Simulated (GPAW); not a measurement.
Consider AgO (C2/c).

```xyz
4
Lattice="2.9260 -1.7390 0.0000 2.9260 1.7390 0.0000 -1.6524 0.0000 5.2407" Properties=species:S:1:pos:R:3 pbc="T T T"
Ag    0.6368   -0.8695    2.6203
Ag    1.4630    0.8695    0.0000
O     1.6867    1.4468    3.9305
O     2.5129   -1.4468    1.3102
```

Absorber: atom 1, with 2 O at 2.04 Å and 2 O at 2.36 Å (distorted square planar, site symmetry -1). Method: GPAW, LDA, excited-electron core hole (neutral cell), 12-atom cell with 5.5 Å between holes, 3×4×4 k points, dipole transitions, Gaussian full width 2.4 eV up to 4 eV, rising linearly to 3.5 eV at 25 eV.

**Question.** Where do the maxima of the Ag L₃ edge fall?

Main maxima up to 30 eV above the zero (height): 0.4 eV (0.53), 6.4 eV (0.86) and 21.4 eV (2.05). At an L edge the dipole rule selects empty d (and weakly s) states on the absorber, and this run shows no strong white line at the onset. 

The Ag L₃ spectrum (energy from the lowest empty level; intensity scaled to a mean of 1 over the first 20 eV; polarised curves are means over the symmetry-equivalent atoms):

| E (eV) | isotropic | ε ∥ x | ε ∥ y | ε ∥ z |
| --- | --- | --- | --- | --- |
| -2.0 | 0.04 | 0.05 | 0.03 | 0.06 |
| -1.5 | 0.12 | 0.12 | 0.09 | 0.14 |
| -1.0 | 0.23 | 0.24 | 0.18 | 0.29 |
| -0.5 | 0.38 | 0.38 | 0.30 | 0.46 |
| 0.0 | 0.50 | 0.49 | 0.41 | 0.59 |
| 0.5 | 0.53 | 0.52 | 0.46 | 0.60 |
| 1.0 | 0.48 | 0.47 | 0.47 | 0.51 |
| 1.5 | 0.42 | 0.41 | 0.47 | 0.39 |
| 2.0 | 0.40 | 0.38 | 0.52 | 0.30 |
| 2.5 | 0.44 | 0.41 | 0.62 | 0.29 |
| 3.0 | 0.51 | 0.47 | 0.74 | 0.32 |
| 3.5 | 0.59 | 0.55 | 0.84 | 0.38 |
| 4.0 | 0.66 | 0.61 | 0.92 | 0.45 |
| 4.5 | 0.72 | 0.67 | 0.97 | 0.51 |
| 5.0 | 0.77 | 0.73 | 1.01 | 0.56 |
| 5.5 | 0.82 | 0.78 | 1.05 | 0.62 |
| 6.0 | 0.85 | 0.81 | 1.07 | 0.68 |
| 6.5 | 0.86 | 0.79 | 1.05 | 0.73 |
| 7.0 | 0.83 | 0.75 | 0.99 | 0.77 |
| 7.5 | 0.80 | 0.69 | 0.92 | 0.78 |
| 8.0 | 0.76 | 0.65 | 0.86 | 0.78 |
| 8.5 | 0.75 | 0.63 | 0.82 | 0.78 |
| 9.0 | 0.75 | 0.64 | 0.82 | 0.80 |
| 9.5 | 0.77 | 0.65 | 0.84 | 0.83 |
| 10.0 | 0.80 | 0.67 | 0.87 | 0.85 |
| 10.5 | 0.80 | 0.67 | 0.87 | 0.87 |
| 11.0 | 0.80 | 0.68 | 0.86 | 0.87 |
| 11.5 | 0.81 | 0.70 | 0.85 | 0.87 |
| 12.0 | 0.83 | 0.75 | 0.86 | 0.89 |
| 12.5 | 0.87 | 0.82 | 0.88 | 0.92 |
| 13.0 | 0.93 | 0.91 | 0.91 | 0.97 |
| 13.5 | 0.99 | 1.01 | 0.96 | 1.02 |
| 14.0 | 1.06 | 1.11 | 1.01 | 1.08 |
| 14.5 | 1.15 | 1.22 | 1.07 | 1.15 |
| 15.0 | 1.24 | 1.33 | 1.16 | 1.24 |
| 15.5 | 1.35 | 1.45 | 1.26 | 1.35 |
| 16.0 | 1.48 | 1.57 | 1.38 | 1.48 |
| 16.5 | 1.60 | 1.69 | 1.49 | 1.60 |
| 17.0 | 1.71 | 1.81 | 1.60 | 1.72 |
| 17.5 | 1.81 | 1.91 | 1.69 | 1.83 |
| 18.0 | 1.90 | 2.00 | 1.77 | 1.92 |
| 18.5 | 1.96 | 2.06 | 1.84 | 1.98 |
| 19.0 | 2.00 | 2.10 | 1.89 | 2.02 |
| 19.5 | 2.03 | 2.12 | 1.93 | 2.03 |
| 20.0 | 2.04 | 2.13 | 1.98 | 2.01 |
| 20.5 | 2.04 | 2.13 | 2.03 | 1.97 |
| 21.0 | 2.05 | 2.13 | 2.10 | 1.92 |
| 21.5 | 2.05 | 2.12 | 2.17 | 1.87 |
| 22.0 | 2.05 | 2.09 | 2.21 | 1.83 |
| 22.5 | 2.02 | 2.05 | 2.22 | 1.80 |
| 23.0 | 1.99 | 2.00 | 2.19 | 1.77 |
| 23.5 | 1.93 | 1.92 | 2.11 | 1.75 |
| 24.0 | 1.86 | 1.84 | 2.00 | 1.74 |
| 24.5 | 1.79 | 1.76 | 1.88 | 1.72 |
| 25.0 | 1.73 | 1.69 | 1.77 | 1.71 |
| 25.5 | 1.68 | 1.64 | 1.68 | 1.71 |
| 26.0 | 1.64 | 1.61 | 1.61 | 1.71 |
| 26.5 | 1.62 | 1.59 | 1.56 | 1.71 |
| 27.0 | 1.60 | 1.58 | 1.52 | 1.72 |
| 27.5 | 1.60 | 1.57 | 1.49 | 1.72 |
| 28.0 | 1.59 | 1.57 | 1.46 | 1.73 |
| 28.5 | 1.58 | 1.58 | 1.44 | 1.72 |
| 29.0 | 1.57 | 1.59 | 1.43 | 1.70 |
| 29.5 | 1.57 | 1.60 | 1.42 | 1.68 |
| 30.0 | 1.57 | 1.62 | 1.43 | 1.66 |
| 30.5 | 1.58 | 1.66 | 1.45 | 1.64 |
| 31.0 | 1.60 | 1.70 | 1.48 | 1.63 |
| 31.5 | 1.64 | 1.75 | 1.53 | 1.65 |
| 32.0 | 1.69 | 1.82 | 1.58 | 1.68 |

Only the L₃ part is meant: spin–orbit coupling of the core level isn't computed and the L₂ copy isn't added. The script folds with a Gaussian, whereas the core hole's own line is a Lorentzian, so the onset is too steep and the first peak too high. The unit cell's mesh shows no gap over 0.35 eV. That is right for a metallic compound; for a small-gap or correlated insulator it would be the fault of the functional or of the assumed magnetic order, and the hole would be screened too well. The holes are only 5.5 Å apart, so the shape is probably not converged with cell size; no larger cell was run here. The mesh is coarse (0.40 Å⁻¹ between points), so small maxima may be mesh ripples. Lifetime broadening is put in by hand, and intensities beyond about 20 eV depend on it and on the partial waves. The structure is a published determination, not relaxed.

Measured cost of the runs behind these results (GPAW, LDA, AgO, cutoff 500 eV), all on 2 MPI ranks of Arm Neoverse V1, shared host:

| run | atoms | k-mesh | spectrum's k-mesh | empty bands | core hole | wall time |
| --- | --- | --- | --- | --- | --- | --- |
| SCF | 4 | 8×8×5 | – | – | – | 63 s |
| core-level spectrum | 12 | 3×4×4 | 3×4×4 | 98 | XCH | 6.2 min |

[Banner, clock and machine lines of the logs are left out without a mark of their own.]

[Logs are printed without paths, hosts, clocks, repeated set-up lines and the standing remarks that a program may print on its own settings, such as how far it seeks lower states.]

[Hosts, paths, dates, database ids (printed as entryN), source tags and the programs' standing remarks are cut or masked in the printed files.]

[Lists of maxima count a maximum above −3 eV only where it reaches 4 % of the highest in the window and stands out from its surroundings by 2 % of it (1.5 % where it reaches 55 %); shoulders and weaker maxima are passed over, and of the rest the first, up to two pre-edge ones and the few strongest are named.]
